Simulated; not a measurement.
# FeS2 (Marcasite): how G0W0 depends on its starting point

How much of the starting functional survives in the G0W0 gap of FeS2 (Marcasite)?

Calculated with an electronic-structure code; G0W0 on several functionals, plane waves, PAW.

The database entry behind the starting cell differs from later determinations by our own check (an axis about 0.6 % short against later determinations), so it need not match the best structure at ambient conditions.

In doubt: one-shot GW on d or f shells is unsure, so the values of those runs are not to be relied on; masses and optical values from hybrid runs of this build are listed as unsure (step 4), which bears on the screening that GW takes from such a start.

**1. Set-up**

The structure is orthorhombic, space group Pnnm (No. 58). The conventional cell has a = 4.440 Å, b = 5.390 Å, c = 3.370 Å, α = 90.00°, β = 90.00°, γ = 90.00°. Fe has 6 S at 2.21 to 2.24 Å nearest. Nearest to S lie 3 Fe at 2.21 to 2.24 Å and 1 S at 2.25 Å. Farther neighbours and most contacts between anions are not listed.

The cell and positions come from the Crystallography Open Database and are kept as given unless a step says otherwise. The default PAW set here is soft_2. Its files were made with PBE.

**2. G0W0 on LDA**

Now the one-shot GW correction: screening in the RPA, then the self-energy of the levels asked for.

This step: G0W0 on LDA, plane waves, PAW.

Contents of input.yaml:

```yaml
crystal:
  lattice:
    - [4.44, 0.0, 0.0]
    - [0.0, 5.39, 0.0]
    - [0.0, 0.0, 3.37]
  atoms:
    - { symbol: Fe, position: [0.0, 0.0, 0.0] }
    - { symbol: Fe, position: [0.5, 0.5, 0.5] }
    - { symbol: S, position: [0.203, 0.375, 0.0] }
    - { symbol: S, position: [0.297, 0.875, 0.5] }
    - { symbol: S, position: [0.797, 0.625, 0.0] }
    - { symbol: S, position: [0.703, 0.125, 0.5] }
kpoints:
  mp_grid: { grid: [4, 4, 6] }
hamiltonian:
  xc: lda
scf:
  occupations: { method: fixed }
gw:
  n_empty_bands: 638
  ecut_chi: 230.0
  qp_bands: [v2, c2]
  qp_kpoints: band_edges
  screening: { model: contour_deformation }
```

The run is started by

```sh
dft run input.yaml --threads 3 --pin off --max-ram 92160MiB --backend cuda --events-out ev --progress --plain --runs-dir out --devices 1 --max-vram 13GiB  # rebuilt from the run's record
```

Numbers of over 12 decimals in the logs are rounded to 6 here.

Log:

```text
GPUs: using 1 of 1 available (devices: 1).
Engine: dft, x86_64-unknown-linux-gnu
Pseudopotentials: kind: paw
Pseudopotential: Fe, paw, valence charge 16, recommended cutoff 420 eV (normal), Fe.paw
Pseudopotential: S, paw, valence charge 6, recommended cutoff 420 eV (normal), S.paw
Functional definition: SPW92
  exchange = slater_x
  correlation = pw_c
device memory: the entry about to start is reckoned to put 1.3 GiB on a device that reports 42.8 GiB free (of which the cap on the GPU budget leaves the run 13.0 GiB)
GPU FFT provider: cuFFT
GPU libraries: cuBLAS 13.8.2, cuFFT 12.4.0, cuSOLVER 12.3.4
Crystal: 6 atoms, lattice volume = 80.649 Å³
Basis set: ecut = 420 eV, 1587 PW (Γ)
Bands: 34, of which v1, the nominal top of the filled ones, is band 28 counted from 1 (27 counted from 0)
Symmetry: 8 space group operations
Space group: Pnnm (ITA 58), of the structure as read, at distance tolerance 4.3e-5 Å
k-points: 36 of 96
Non-local potential: Fe, projectors of the file, l = 0: 3, l = 1: 2, l = 2: 3, l = 3: 1
Non-local potential: S, projectors of the file, l = 0: 2, l = 1: 2, l = 2: 2
PAW form: soft (Blöchl's): semilocal exchange-correlation on the pseudo side does not see the compensation charge
PAW frozen core: Fe, regenerated for the run's functional, and the local potential with it (the file was generated under x = pbe(κ = 0.804, μ = 0.219515), c = pbe(β = 0.066725))
PAW frozen core: S, regenerated for the run's functional, and the local potential with it (the file was generated under x = pbe(κ = 0.804, μ = 0.219515), c = pbe(β = 0.066725))
PAW one-centre angular grid: Fe, 590 points (default); XC on 64 Gauss nodes
PAW one-centre angular grid: S, 110 points (default); XC on 64 Gauss nodes
Initial density: superposition of atomic densities (neutral atoms: chi_scale 0, normalization atom), corrected by the library's trained network
Initial wavefunctions: pseudopotential atomic-orbital guess
GPU buffer pool allocated for 28800 grid points (all kernels)
GPU transforms: local potential and band sums: pruned to the plane-wave sphere, on 30×40×24
Functional: x = slater, c = lda
SCF iter   1: F=—  HF=-12322.700591 eV  |F-HF|=—  |Δ(HF+E_count)|=         —  Δρ=1.07e-2  dr2=5.21e-2  ethr=1.77e-3  ⟨swp⟩=4.8  Hψ=4321  notcnv=0  defer=125
preconditioner: auto → Resta (q_TF=auto, 2.567 Å⁻¹)  ε∞=13.4  [insulator: Δε(μ)=0.785 eV  Ē_g=7.430 eV  n_scr=20 (ndim 8)  ℏωp=26.2 eV  f_vac=0.000  ε∞_Penn≈13.4]
SCF iter   2: F=—  HF=-12322.691082 eV  |F-HF|=—  |Δ(HF+E_count)|=   9.51e-3  Δρ=9.30e-3  dr2=3.19e-2  ethr=9.30e-5  ⟨swp⟩=2.1  Hψ=1685  notcnv=0  defer=144
SCF iter   3: F=—  HF=-12322.696158 eV  |F-HF|=—  |Δ(HF+E_count)|=   5.08e-3  Δρ=1.09e-2  dr2=9.95e-2  ethr=5.70e-5  ⟨swp⟩=2.8  Hψ=2242  notcnv=0  defer=134  recentre
SCF iter   4: F=—  HF=-12322.686060 eV  |F-HF|=—  |Δ(HF+E_count)|=   1.01e-2  Δρ=2.95e-3  dr2=2.57e-3  ethr=5.70e-5  ⟨swp⟩=2.1  Hψ=1687  notcnv=0  defer=133
SCF iter   5: F=—  HF=-12322.685314 eV  |F-HF|=—  |Δ(HF+E_count)|=   7.46e-4  Δρ=2.86e-4  dr2=4.78e-5  ethr=4.59e-6  ⟨swp⟩=2.9  Hψ=2269  notcnv=0  defer=141
SCF iter   6: F=—  HF=-12322.685309 eV  |F-HF|=—  |Δ(HF+E_count)|=   4.61e-6  Δρ=1.31e-4  dr2=1.03e-5  ethr=8.54e-8  ⟨swp⟩=2.0  Hψ=2082  notcnv=0  defer=67
SCF iter   7: F=—  HF=-12322.685310 eV  |F-HF|=—  |Δ(HF+E_count)|=   4.24e-7  Δρ=9.07e-5  dr2=5.60e-6  ethr=1.83e-8  ⟨swp⟩=1.0  Hψ=1159  notcnv=0  defer=68
SCF iter   8: F=—  HF=-12322.685309 eV  |F-HF|=—  |Δ(HF+E_count)|=   5.71e-7  Δρ=1.37e-5  dr2=1.57e-7  ethr=1.00e-8  ⟨swp⟩=2.0  Hψ=1492  notcnv=0  defer=68
SCF iter   9: F=-12322.685309 eV  HF=-12322.685309 eV  |F-HF|=2.72e-8  |Δ(HF+E_count)|=   1.05e-8  Δρ=5.79e-6  dr2=2.84e-8  ethr=1.79e-10  ⟨swp⟩=7.7  Hψ=3920  notcnv=0
SCF 1 converged in 9 iterations: F = -12322.685309 eV  dr2 = 2.84e-8
  greatest PAW one-centre occupation: 1.001 electrons in one spin orbital (limit 2), on the Fe atom at site 0 (counted from 0), in its partial waves of l = 1
device memory: the entry about to start is reckoned to put 1.8 GiB on a device that reports 44.1 GiB free (of which the cap on the GPU budget leaves the run 13.0 GiB)
NSCF: frozen V_eff on 36 k-points
the band table was solved once the SCF had ended and its energy, with any forces and stress, was formed, with the checks that follow a solve (5060 applications of the Hamiltonian). They found nothing against the state; the energy, forces and stress were not computed again (output.eigenvalues in the input reference)
device memory: the entry about to start is reckoned to put 5.0 GiB on a device that reports 43.8 GiB free (of which the cap on the GPU budget leaves the run 13.0 GiB)
NSCF: frozen V_eff on 36 k-points
G₀W₀ screening: q 1/36
[... further progress lines ...]
SCF converged after 9 iterations
Free energy (F): -12322.685309 eV
Harris-Foulkes:  -12322.685309 eV  (|F-HF|=2.72e-8)
Internal energy: -12322.685309 eV  (E = F + TS)
E sigma→0 (E₀):  -12322.685309 eV
Fermi energy:    12.417645 eV
--- Per-component energies (eV) ---
  E_band       = -489.383119
  E_kinetic    = 1149.037469
  E_local      = -6161.274637  (includes V_loc(G=0)·N_el)
  E_nonlocal   = 552.708190
  E_hartree    = 2622.680556
  E_xc         = -626.412706
  E_vxc        = -663.622023  (∫ρ·V_xc dr)
  E_paw        = -4881.698719  (= ΣΔE_a)
  E_vpaw       = -611.610871  (= ΣTr[D̂ρ^β])
  E_aug_tail   = 0.001587  (compensation charges beyond the density's cutoff)
  E_ewald      = -4979.142911
  E_core_change = 1.415861  (= ΣΔE_core)
  E_smearing   = -0.000000  (= −TS)
  E_closure    = 0.000000  (closes the sum)
  Σ components = -12322.685309   (vs F -12322.685309, Δ=0.00e0)
--- Band table (eV; the first three rows and the last of 36) ---
  k-point 0: bands = [... 24 lower, 11.4372, 11.6198, 11.6528, 11.8935, 13.5835, 13.8213, 15.1070, 15.4915, ... 2 higher]
  k-point 1: bands = [... 24 lower, 11.3993, 11.5134, 12.1766, 12.2658, 13.8928, 13.9049, 14.6160, 15.1357, ... 2 higher]
  k-point 2: bands = [... 24 lower, 11.3526, 11.5112, 12.2220, 12.3724, 13.6917, 14.0229, 14.1272, 14.4918, ... 2 higher]
  k-point 35: bands = [... 24 lower, 11.7939, 11.7939, 12.1068, 12.1068, 13.9912, 13.9912, 14.4943, 14.4943, ... 2 higher]
--- G₀W₀: contour deformation, 8 samples at zero and on the imaginary axis and 1 off it, 96 q-points, 638 empty bands' worth ---
  eigenvalues of the whole cell's RPA ε∞ on this k-mesh (on a slab, of 1 + 4πα/V) = 19.6645, 21.3596, 22.2265; static W/v taken at q = 0 is 0.047297
  gw.qp_kpoints: band_edges: 36 of 36 stored k-points solved, in 2 passes; an edge of the gap read off the rows below is read off those points alone
    ik  band        ε_KS         Σx   Σc(E_QP)       V_xc       Z   E_QP_lin       E_QP  E_QP is
     0    27     11.6528   -33.4132     4.7136   -29.4723  0.6261    12.4041    12.4256  root
     0    28     11.8935   -30.4377     2.5546   -28.6266  0.6511    12.6232    12.6370  root
     0    29     13.5835   -11.9725    -3.9122   -15.9729  0.7505    13.6719    13.6717  root
     0    30     13.8213   -25.8278    -3.8567   -30.5505  0.6623    14.7142    14.6873  root
     1    27     12.1766   -31.7011     3.9873   -28.3554  0.6522    12.8076    12.8181  root
     1    28     12.2658   -30.9393     4.3776   -27.0602  0.6599    12.7573    12.7642  root
     1    29     13.8928   -17.7929    -3.1349   -21.3264  0.7129    14.2949    14.2913  root
     1    30     13.9049   -24.7676    -4.2945   -29.8940  0.6637    14.7622    14.7369  root
     2    27     12.2220   -33.9626     5.2060   -29.4297  0.6414    12.8819    12.8952  root
     2    28     12.3724   -34.6412     5.7756   -29.5096  0.6429    13.0041    13.0164  root
     2    29     13.6917   -23.6500    -4.4399   -28.9202  0.6685    14.5469    14.5220  root
     2    30     14.0229   -23.6304    -4.4014   -28.8044  0.6671    14.8174    14.7956  root
     3    27     12.0540   -35.2676     6.0665   -29.9231  0.6253    12.7565    12.7760  root
     3    28     12.0540   -35.2676     6.0665   -29.9231  0.6253    12.7565    12.7760  root
     3    29     13.8403   -22.3512    -5.6467   -28.8199  0.6638    14.6933    14.6623  root
     3    30     13.8403   -22.3512    -5.6467   -28.8199  0.6638    14.6933    14.6623  root
     4    27     11.8184   -33.0506     4.5413   -29.2438  0.6356    12.5358    12.5528  root
     4    28     11.9370   -28.8694     3.5299   -25.7997  0.6666    12.3914    12.3972  root
     4    29     13.5037   -14.8901    -3.5159   -18.6819  0.7340    13.7807    13.7795  root
     4    30     13.6543   -24.4456    -3.7360   -29.0025  0.6736    14.4944    14.4752  root
     5    27     12.0762   -31.3376     4.7631   -27.1200  0.6508    12.6122    12.6217  root
     5    28     12.2882   -30.5158     4.0579   -26.9602  0.6630    12.7839    12.7905  root
     5    29     13.7728   -22.7223    -4.4291   -27.9270  0.6772    14.5674    14.5484  root
     5    30     13.9974   -16.2544    -3.5384   -20.1340  0.7185    14.3412    14.3386  root
[...]
34    27     11.9819   -34.1374     5.6314   -29.1938  0.6292    12.6520    12.6697  root
    34    28     11.9819   -34.1374     5.6314   -29.1938  0.6292    12.6520    12.6697  root
    34    29     14.0706   -19.6579    -3.8754   -24.0949  0.6934    14.6417    14.6323  root
    34    30     14.0706   -19.6579    -3.8754   -24.0949  0.6934    14.6417    14.6323  root
    35    27     12.1068   -35.8942     6.3249   -30.2984  0.6249    12.8168    12.8360  root
    35    28     12.1068   -35.8942     6.3249   -30.2984  0.6249    12.8168    12.8360  root
    35    29     13.9912   -15.5775    -3.8528   -19.7903  0.7217    14.3540    14.3511  root
    35    30     13.9912   -15.5775    -3.8528   -19.7903  0.7217    14.3540    14.3511  root
```

Run time: 2.8 min. Hardware: 1 × NVIDIA H100 80GB HBM3 (shared by 6 runs) with 3 threads of AMD EPYC 7R13 (Zen 3), shared host; peak memory 4.1 GiB; 5.4 min of CPU time.

Reading the cycles: dr2 is the Hartree energy of the density residual (eV), the measure of convergence; HF is the Harris–Foulkes estimate of the energy, which meets the free energy F at convergence.

Numbers from this step:

* bands summed: 666
* RPA ε∞ on this mesh (eigenvalues): 19.66, 21.36, 22.23
* plane waves in the screening matrix: 631
* q-points in the mesh: 96
* G0W0 gap on the mesh: 0.6553 eV
* k of the valence top: 0, 0, 0.3333
* k of the conduction bottom: 0, 0, 0
* starting gap on the mesh: 0.7828 eV
* Z at the valence top: 0.6429
* Z at the conduction bottom: 0.7505
* least direct G0W0 gap on the computed points: 1.035 eV

The gap on the mesh goes from 0.78 eV to 0.66 eV, a correction of −0.13 eV, though a band edge has moved to another state.

**3. G0W0 on PBE**

The same correction from a different start measures what one shot leaves open.

This step: G0W0 on PBE, plane waves, PAW.

Edit input.yaml of step 2 so:

```diff
@@ -15,3 +15,3 @@
 hamiltonian:
-  xc: lda
+  xc: pbe
 scf:
```

Log:

```text
GPUs: using 1 of 1 available (devices: 1).
[...]
GPU FFT provider: cuFFT
GPU libraries: cuBLAS 13.8.2, cuFFT 12.4.0, cuSOLVER 12.3.4
Crystal: 6 atoms, lattice volume = 80.649 Å³
Basis set: ecut = 420 eV, 1587 PW (Γ)
Bands: 34, of which v1, the nominal top of the filled ones, is band 28 counted from 1 (27 counted from 0)
[... 1 set-up line as in the run before ...]
[...]
k-points: 36 of 96
[...]
GPU buffer pool allocated for 28800 grid points (all kernels)
[...]
SCF iter   1: F=—  HF=-12572.409797 eV  |F-HF|=—  |Δ(HF+E_count)|=         —  Δρ=6.45e-3  dr2=1.04e-2  ethr=1.77e-3  ⟨swp⟩=4.8  Hψ=4321  notcnv=0  defer=128
[...]
SCF iter   8: F=-12572.406129 eV  HF=-12572.406129 eV  |F-HF|=9.23e-9  |Δ(HF+E_count)|=   4.02e-9  Δρ=4.46e-6  dr2=1.49e-8  ethr=1.79e-10  ⟨swp⟩=7.9  Hψ=3937  notcnv=0
SCF 1 converged in 8 iterations: F = -12572.406129 eV  dr2 = 1.49e-8
[...]
NSCF: frozen V_eff on 36 k-points
[...]
G₀W₀ screening: q 1/36
[... further progress lines ...]
SCF converged after 8 iterations
Free energy (F): -12572.406129 eV
[...]
Internal energy: -12572.406129 eV  (E = F + TS)
E sigma→0 (E₀):  -12572.406129 eV
Fermi energy:    12.659727 eV
[...]
--- Band table (eV; the first three rows and the last of 36) ---
  k-point 0: bands = [... 24 lower, 11.7078, 11.8915, 11.9306, 12.1993, 13.8618, 14.1352, 15.3847, 15.7995, ... 2 higher]
  k-point 1: bands = [... 24 lower, 11.6823, 11.7833, 12.4393, 12.5041, 14.1671, 14.2248, 14.9238, 15.4604, ... 2 higher]
  k-point 2: bands = [... 24 lower, 11.6257, 11.7964, 12.4634, 12.5998, 14.0352, 14.3427, 14.4276, 14.8209, ... 2 higher]
  k-point 35: bands = [... 24 lower, 12.0629, 12.0629, 12.3421, 12.3421, 14.2805, 14.2805, 14.8174, 14.8174, ... 2 higher]
[...]
0    27     11.9306   -33.6066     4.9059   -29.2777  0.6286    12.4957    12.5076  root
     0    28     12.1993   -30.6801     2.7660   -28.4459  0.6536    12.7242    12.7311  root
     0    29     13.8618   -11.9456    -3.8425   -15.7138  0.7524    13.7876    13.7875  root
     0    30     14.1352   -25.5928    -3.9600   -30.2448  0.6637    14.8405    14.8273  root
     1    27     12.4393   -31.9697     4.1448   -28.2910  0.6537    12.8998    12.9053  root
     1    28     12.5041   -31.2942     4.6304   -27.0025  0.6610    12.8397    12.8429  root
     1    29     14.1671   -17.6996    -3.0378   -20.9699  0.7159    14.4006    14.3996  root
     1    30     14.2248   -24.5810    -4.3818   -29.6184  0.6650    14.8937    14.8805  root
[...]
35    27     12.3421   -36.1693     6.5625   -30.1644  0.6271    12.8885    12.8996  root
    35    28     12.3421   -36.1693     6.5625   -30.1644  0.6271    12.8885    12.8996  root
    35    29     14.2805   -15.4721    -3.7685   -19.4299  0.7245    14.4704    14.4698  root
    35    30     14.2805   -15.4721    -3.7685   -19.4299  0.7245    14.4704    14.4698  root
```

Run time: 3.3 min. Hardware: 1 × NVIDIA H100 80GB HBM3 (shared by 6 runs) with 3 threads; peak memory 4.2 GiB.

Numbers from this step:

```
bands summed                                 : 666
RPA ε∞ on this mesh (eigenvalues)            : 18.00, 19.92, 20.76
plane waves in the screening matrix          : 631
q-points in the mesh                         : 96
G0W0 gap on the mesh                         : 0.7082 eV
k of the valence top                         : 0, 0, 0.3333
k of the conduction bottom                   : 0, 0, 0
starting gap on the mesh                     : 0.9165 eV
Z at the valence top                         : 0.6442
Z at the conduction bottom                   : 0.7524
least direct G0W0 gap on the computed points : 1.056 eV
```

Against the run with 4×4×6 mesh, 638 empty bands, screening to 230 eV on LDA, the gap moves by +0.05 eV, while the start moved by +0.13 eV.

**4. G0W0 on HSE06**

This step: G0W0 on HSE06, plane waves, PAW.

Edit input.yaml of step 3 so:

```diff
@@ -15,3 +15,3 @@
 hamiltonian:
-  xc: pbe
+  xc: hse06
 scf:
```

Log:

```text
GPUs: using 1 of 1 available (devices: 1).
[...]
davidson cushion auto → on  (no smearing: the cushion is to keep the highest requested band from converging to the state above it; pin scf.eigensolver.cushion to override)
[...]
GPU FFT provider: cuFFT
GPU libraries: cuBLAS 13.8.2, cuFFT 12.4.0, cuSOLVER 12.3.4
Crystal: 6 atoms, lattice volume = 80.649 Å³
Basis set: ecut = 420 eV, 1587 PW (Γ)
[...]
1    29     14.2780   -15.1615    -3.4070   -18.7275  0.7770    14.4371    14.4368  root
     1    30     15.1286   -21.6089    -5.9274   -27.7650  0.7213    15.3580    15.3573  root
[...]
35    27     10.8197   -31.7882     4.7477   -28.1026  0.7137    11.8654    11.8817  root
    35    28     10.8197   -31.7882     4.7477   -28.1026  0.7137    11.8654    11.8817  root
    35    29     14.5687   -13.5211    -3.9273   -17.5082  0.7813    14.6286    14.6286  root
    35    30     14.5687   -13.5211    -3.9273   -17.5082  0.7813    14.6286    14.6286  root
[key lines of the parts left out:]
Free energy (F): -12570.585031 eV
Fermi energy:    11.733568 eV
```

Wall time 6.2 min (1 × NVIDIA H100 80GB HBM3 (shared by 6 runs) with 3 threads); peak memory 4.4 GiB.

This step gave:

```yaml
bands_summed: 666
rpa_eps_infinity_on_this_mesh_eigenvalues: 8.084, 9.358, 10.02
plane_waves_in_the_screening_matrix: 631
g0w0_gap_on_the_mesh: 1.562 eV
k_of_the_valence_top: 0, 0, 0.1667
k_of_the_conduction_bottom: 0, 0.25, 0
starting_gap_on_the_mesh: 2.280 eV
least_direct_g0w0_gap_on_the_computed_points: 1.600 eV
```

Against the run with 4×4×6 mesh, 638 empty bands, screening to 230 eV on PBE, the gap moves by +0.85 eV, while the start moved by +1.36 eV.

**5. The starts together**

All on the 4×4×6 mesh with 638 empty bands and screening to 230 eV. Times are wall times on 1 × NVIDIA H100 80GB HBM3 (shared by 6 runs) with 3 threads of AMD EPYC 7R13 (Zen 3), shared host, good to a factor of about two.

```
start  starting gap (eV)  shift (eV)  G0W0 gap (eV)  RPA ε∞ (harmonic mean)  Z (valence, conduction)     time
  LDA               0.78       −0.13           0.66                   21.03               0.64, 0.75  2.8 min
  PBE               0.92       −0.21           0.71                   19.49               0.64, 0.75  3.3 min
HSE06               2.28       −0.72           1.56                    9.08               0.71, 0.79  6.2 min
```

The parts of the quasiparticle energy at the two band edges (eV; QP = start + Σx + Σc − Vxc):

```
  run               edge  start      Σx     Σc     Vxc     Z     QP
  LDA        valence top  12.37  -34.64   5.78  -29.51  0.64  13.02
  LDA  conduction bottom  13.58  -11.97  -3.91  -15.97  0.75  13.67
  PBE        valence top  12.60  -34.93   6.03  -29.38  0.64  13.08
  PBE  conduction bottom  13.86  -11.95  -3.84  -15.71  0.75  13.79
HSE06        valence top  11.35  -33.39   4.48  -30.01  0.71  12.46
HSE06  conduction bottom  14.01  -12.87  -3.75  -16.63  0.79  14.02
```

For a hybrid start, Vxc holds its share of exact exchange. Where G0W0 reorders the edges (LDA, PBE and HSE06), the two states listed lie further apart at the start than the starting gap.

**6. Outcome**

| Item | Value |
| --- | --- |
| G0W0@LDA | 0.66 eV (start 0.78 eV) |
| G0W0@PBE | 0.71 eV (start 0.92 eV) |
| G0W0@HSE06 | 1.56 eV (start 2.28 eV) |
| known limits | not at the basis limit; no spin polarisation; d states lean on the start; coarse k mesh |

**Reading.** The starting gaps span 1.50 eV and the G0W0 gaps 0.91 eV. Between LDA and HSE06, 0.91 eV of the 1.50 eV survives, 61 %. HSE06 screens less than LDA (ε∞ 9.08 against 21.03). Of the 0.91 eV by which its G0W0 gap is higher, the correlation part gives +1.45 eV, and exchange with the one-particle terms, which follow the orbitals, −0.55 eV. On LDA, PBE and HSE06 the correction is negative: that start lies above its own G0W0 value. The smallest correction, −0.13 eV, is on LDA, the start nearest to reproducing itself. Bands and cutoff are finite, so the gap is not at the basis limit. The miss can reach some tenths of an eV and take either sign; the mesh is an error of its own. The 4×4×6 mesh is coarse for this cell (its supercell is 18 Å along the shortest edge). The RPA ε∞ on it, from the LDA start, is 19.66, 21.36 and 22.23; such meshes misread the long-range screening, most where the gap is narrow. The runs have no spin polarisation. For a closed low-spin shell that is the natural state; where a d or f shell is open it is a constraint, and the gap is then not the crystal's own. With d states at the gap, one-shot GW leans hard on its start.

[Paths, hosts, dates, memory and timing lines, banners, echoed tables and standing remarks are left out of the program output.]

[Logs are printed without paths, hosts, clocks, repeated set-up lines and the standing remarks that a program may print on its own settings, such as how far it seeks lower states.]

[Runs of the session that timed out or met a known fault of the program may be left out.]

[Cells called generated may have been cut or substituted from an entry of the Crystallography Open Database or the Materials Project.]

[Hosts, paths, dates, database ids (printed as entryN), source tags and the programs' standing remarks are cut or masked in the printed files.]
